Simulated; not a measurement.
# LaYCl2 (model structure): convergence and level of theory in optics, part 2 of 2

Settings are changed, step by step, from a base run on LaYCl2 (model structure). The cell was made here by substitution or stacking, whether or not such a phase is known.

DFT, PBE, plane-wave PAW, default files, scalar-relativistic, independent-particle optical response without local fields.

So far. Step 4 (Functional LDA): The strongest peak goes from 8.84 to 8.72 eV, at about the same cost.

## (7) Settings drawn wide

A setting or two is moved away from the usual value to see whether the spectrum cares.

Input file input.yaml:

```yaml
crystal:
  lattice:
    - [3.8635729302, 0.0, 0.0]
    - [1.9317864651, 3.3459523069, 0.0]
    - [0.0, 0.0, 36.4203643526]
  atoms:
    - { symbol: La, position: [0.3333333333, 0.3333333333, 0.3442793952] }
    - { symbol: "Y", position: [0.6666666667, 0.6666666667, 0.2615143923] }
    - { symbol: Cl, position: [0.0, 0.0, 0.2145883365] }
    - { symbol: Cl, position: [0.0, 0.0, 0.3959200957] }
  periodic: [true, true, false]
kpoints:
  mp_grid: { grid: [11, 11, 1] }
scf:
  occupations: { method: fermi_dirac, width: 0.05 }
hamiltonian:
  xc: pbe
  pseudopotentials: { kind: paw }
  dispersion: d4
  hubbard: { sites: [{ species: "Y", l: d, u_eff: 6.0 }], double_counting: amf }
output:
  optics:
    e_range: [0, 10]
    de: 0.05
    sigma: 0.05
    drude_damping: 0.05
    nscf_kmesh: { grid: [18, 18, 1] }
    bands: { spectra_wanted_up_to: 10 }
```

On the command line:

```
> dft run input.yaml --threads 4 --pin off --max-ram 8192MiB --backend cpu --events-out ev --progress --plain --runs-dir out
```

Numbers of over 12 decimals in the logs are rounded to 6 here.

The log of the run:

```text
[...]
Crystal: 4 atoms, lattice volume = 470.818 Å³
Basis set: ecut = 420 eV, 9253 PW (Γ)
Bands: 22, of which v1, the nominal top of the filled ones, is band 18 counted from 1 (17 counted from 0)
[...]
k-points: 16 of 121 (time reversal used)
[...]
SCF 1 converged in 29 iterations: F = -12264.219882 eV  dr2 = 6.25e-12
[...]
SCF converged after 29 iterations
Free energy (F): -12264.219882 eV
[...]
Fermi energy:    -4.659655 eV
[...]
(head of the table of spectra)
# intraband_term = drude
# n_periodic_directions = 2
[...]
# eps1_interband_at_0_completed(xx yy zz) = 50.874085 50.874085 4.948351
# k_sum = mesh_cells
# eps2_relative_error = 0.0060
# drude_weight_relative_error = 0.0087
# eps1_interband_at_0_relative_error = 0.0083
# f_sum_interband_n_eff(xx yy zz) = 29.255961 29.255961 29.436526
# f_sum_interband_n_eff_momentum_only(xx yy zz) = 33.328257 33.328257 33.587140
# fermi_ev = -4.659229
# fermi_mp_grid = 18 18 1
# fermi_mp_shift = 0 0 0
# occupation_method = fermi_dirac
# smearing_width_ev = 5e-2
# drude_damping_ev = 5e-2
[...]
# drude_plasma_energy_ev(xx yy zz) = 0.595579 0.595579 0.000000
# f_sum_intraband_n_eff(xx yy zz) = 0.121120 0.121120 0.000000
# f_sum_n_eff(xx yy zz) = 29.377081 29.377081 29.436526 of n_electrons = 36.000000
```

The job ended after 2.6 min (4 threads of Arm Neoverse V2, shared host; peak memory 2.5 GiB).

Read-outs, printed or worked out from the files:

* strongest absorbance peak: 8.918 eV
* peak absorbance: 13.98 %
* spectra valid up to: 14.10 eV
* program's estimate of the k-sum error in Im epsilon: 0.6 %

The gap is so small that the smearing puts carriers across it; at a true gap they would be absent, and excitons are missing too.

The absorbance of the free sheet has structure finer than the step of the table below, so its rows give means over 0.25 eV, whole bins alone (the curve runs from 0.3 to 10 eV). Peaks (eV: height): base run 3.000: 13.0, 3.250: 11.2, 4.900: 13.0, 5.200: 11.7, 5.450: 12.4, 5.700: 13.7, 8.850: 14.5; settings drawn wide 1.500: 11.1, 2.800: 13.1, 4.900: 12.4, 5.200: 11.3, 5.650: 13.4, 6.000: 12.1, 8.900: 13.9.

The runs together. The absorbance of the free sheet by photon energy; means over each step:

| photon energy (eV) | base run (%) | settings drawn wide (%) |
| --- | --- | --- |
| 0.50 | 6.15 | 5.42 |
| 0.75 | 1.69 | 1.35 |
| 1.00 | 1.13 | 0.849 |
| 1.25 | 3.39 | 3.34 |
| 1.50 | 6.53 | 7.24 |
| 1.75 | 4.26 | 3.47 |
| 2.00 | 4.13 | 4.35 |
| 2.25 | 3.09 | 3.29 |
| 2.50 | 7.06 | 5.49 |
| 2.75 | 7.77 | 11.2 |
| 3.00 | 10.6 | 9.79 |
| 3.25 | 9.35 | 7.00 |
| 3.50 | 4.27 | 3.79 |
| 3.75 | 4.25 | 4.58 |
| 4.00 | 3.71 | 3.73 |
| 4.25 | 4.79 | 6.06 |
| 4.50 | 8.22 | 8.45 |
| 4.75 | 9.80 | 9.84 |
| 5.00 | 10.5 | 9.81 |
| 5.25 | 9.87 | 9.03 |
| 5.50 | 10.8 | 9.64 |
| 5.75 | 11.3 | 11.7 |
| 6.00 | 8.60 | 10.1 |
| 6.25 | 7.24 | 7.24 |
| 6.50 | 7.02 | 6.76 |
| 6.75 | 6.82 | 6.89 |
| 7.00 | 7.60 | 7.25 |
| 7.25 | 8.07 | 9.15 |
| 7.50 | 8.35 | 9.53 |
| 7.75 | 9.86 | 10.0 |
| 8.00 | 9.98 | 10.1 |
| 8.25 | 10.9 | 11.2 |
| 8.50 | 10.3 | 10.5 |
| 8.75 | 13.1 | 12.0 |
| 9.00 | 11.3 | 11.6 |
| 9.25 | 9.06 | 8.06 |
| 9.50 | 8.81 | 8.73 |
| 9.75 | 7.15 | 7.09 |

The strongest peak goes from 8.84 to 8.92 eV, at about the same cost.

## (8) Functional r2SCAN

Against step 3, at the same geometry, the functional and the cutoff change.

One rung up from the GGA: a meta-GGA.

This step: DFT, r2SCAN, plane-wave PAW, default files, scalar-relativistic, independent-particle optical response without local fields.

Changes to input.yaml since step 7:

```diff
@@ -16,6 +16,4 @@
 hamiltonian:
-  xc: pbe
+  xc: r2scan
   pseudopotentials: { kind: paw }
-  dispersion: d4
-  hubbard: { sites: [{ species: "Y", l: d, u_eff: 6.0 }], double_counting: amf }
 output:
```

Total energies of two functionals don't compare. The cutoff isn't typed and follows the default for these files.

The log of the run:

```text
[...]
Crystal: 4 atoms, lattice volume = 470.818 Å³
Basis set: ecut = 500 eV, 11875 PW (Γ), exchange–correlation on 120×120×1080 points (64 copies of the dense FFT grid, shifted against one another)
Bands: 22, of which v1, the nominal top of the filled ones, is band 18 counted from 1 (17 counted from 0)
[...]
k-points: 16 of 121 (time reversal used)
[...]
SCF 1 converged in 16 iterations: F = -12298.053012 eV  dr2 = 3.36e-12
[...]
SCF converged after 16 iterations
Free energy (F): -12298.053012 eV
[...]
Fermi energy:    -4.733262 eV
[...]
(head of the table of spectra)
# intraband_term = drude
# n_periodic_directions = 2
[...]
# eps1_interband_at_0_completed(xx yy zz) = 60.186453 60.186453 5.295830
# k_sum = mesh_cells
# eps2_relative_error = 0.0056
# drude_weight_relative_error = 0.0135
# eps1_interband_at_0_relative_error = 0.0164
# f_sum_interband_n_eff(xx yy zz) = 30.529074 30.529074 30.788481
# f_sum_interband_n_eff_momentum_only(xx yy zz) = 31.273884 31.273884 31.582908
# fermi_ev = -4.732805
# fermi_mp_grid = 18 18 1
# fermi_mp_shift = 0 0 0
# occupation_method = fermi_dirac
# smearing_width_ev = 5e-2
# drude_damping_ev = 5e-2
[...]
# drude_plasma_energy_ev(xx yy zz) = 0.678669 0.678669 0.000000
# f_sum_intraband_n_eff(xx yy zz) = 0.157273 0.157273 0.000000
# f_sum_n_eff(xx yy zz) = 30.686347 30.686347 30.788481 of n_electrons = 36.000000
```

Wall time 4.9 min (4 threads); peak memory 3.1 GiB; 19 min of CPU time.

Read-outs, printed or worked out from the files:

* strongest absorbance peak: 9.533 eV
* peak absorbance: 15.49 %
* bands summed: 72
* spectra valid up to: 14.27 eV
* program's estimate of the k-sum error in Im epsilon: 0.56 %
* electrons in the f-sum: 30.69

The absorbance of the free sheet has structure finer than the step of the table below, so its rows give means over 0.25 eV, whole bins alone (the curve runs from 0.3 to 10 eV). Peaks (eV: height): base run 3.000: 13.0, 3.250: 11.2, 4.900: 13.0, 5.200: 11.7, 5.450: 12.4, 5.700: 13.7, 8.850: 14.5; functional r2SCAN 3.350: 10.4, 3.600: 10.7, 4.950: 9.98, 5.400: 15.2, 5.850: 12.0, 6.150: 12.6, 9.550: 15.3.

The runs together. The absorbance of the free sheet by photon energy; means over each step:

```
photon energy (eV)  base run (%)  functional r2SCAN (%)
              0.50          6.15                   6.08
              0.75          1.69                   2.03
              1.00          1.13                  0.904
              1.25          3.39                   1.04
              1.50          6.53                   3.21
              1.75          4.26                   5.75
              2.00          4.13                   5.73
              2.25          3.09                   5.04
              2.50          7.06                   5.01
              2.75          7.77                   5.16
              3.00          10.6                   7.76
              3.25          9.35                   8.66
              3.50          4.27                   9.28
              3.75          4.25                   5.72
              4.00          3.71                   4.13
              4.25          4.79                   4.10
              4.50          8.22                   4.26
              4.75          9.80                   7.22
              5.00          10.5                   8.48
              5.25          9.87                   7.65
              5.50          10.8                   10.8
              5.75          11.3                   9.48
              6.00          8.60                   11.0
              6.25          7.24                   9.44
              6.50          7.02                   8.39
              6.75          6.82                   6.96
              7.00          7.60                   6.69
              7.25          8.07                   7.49
              7.50          8.35                   6.39
              7.75          9.86                   7.77
              8.00          9.98                   7.81
              8.25          10.9                   8.53
              8.50          10.3                   10.1
              8.75          13.1                   10.8
              9.00          11.3                   10.8
              9.25          9.06                   11.2
              9.50          8.81                   13.9
              9.75          7.15                   10.4
```

Against step 3 (now r2SCAN, bands 72 and cutoff 500 eV), the strongest absorbance peak goes from 8.84 eV to 9.53 eV and the peak absorbance goes from 14.5 % to 15.5 %.

## (9) Outcome

| Item | Value |
| --- | --- |
| strongest absorbance peak | 8.84 eV |
| peak absorbance | 14.5 % |

What this shows: In the base run the highest peak of the absorbance, the carriers’ rise at the lowest energies apart, is 14.5 % of normally incident light, at 8.84 eV (E ∥ x, up to 10 eV). The carriers' damping of 0.05 eV is typed, not computed; it shapes the response at the lowest energies. Spin-orbit coupling is left out although heavy atoms are present. In the base run the cell is 36.4 Å high, and the in-plane polarisability is (ε − 1) times that height over 4π; a run in another cell uses its own height. Bands touch or overlap by little at this level, so the carriers are few and their weight hangs on smearing, mesh and functional. The Fermi-Dirac width of 0.05 eV acts as an electron temperature of 580 K in the carriers' term.

[Logs are printed without paths, hosts, clocks, repeated set-up lines and the standing remarks that a program may print on its own settings, such as how far it seeks lower states.]

[Hosts, paths, dates, database ids (printed as entryN), source tags and the programs' standing remarks are cut or masked in the printed files.]
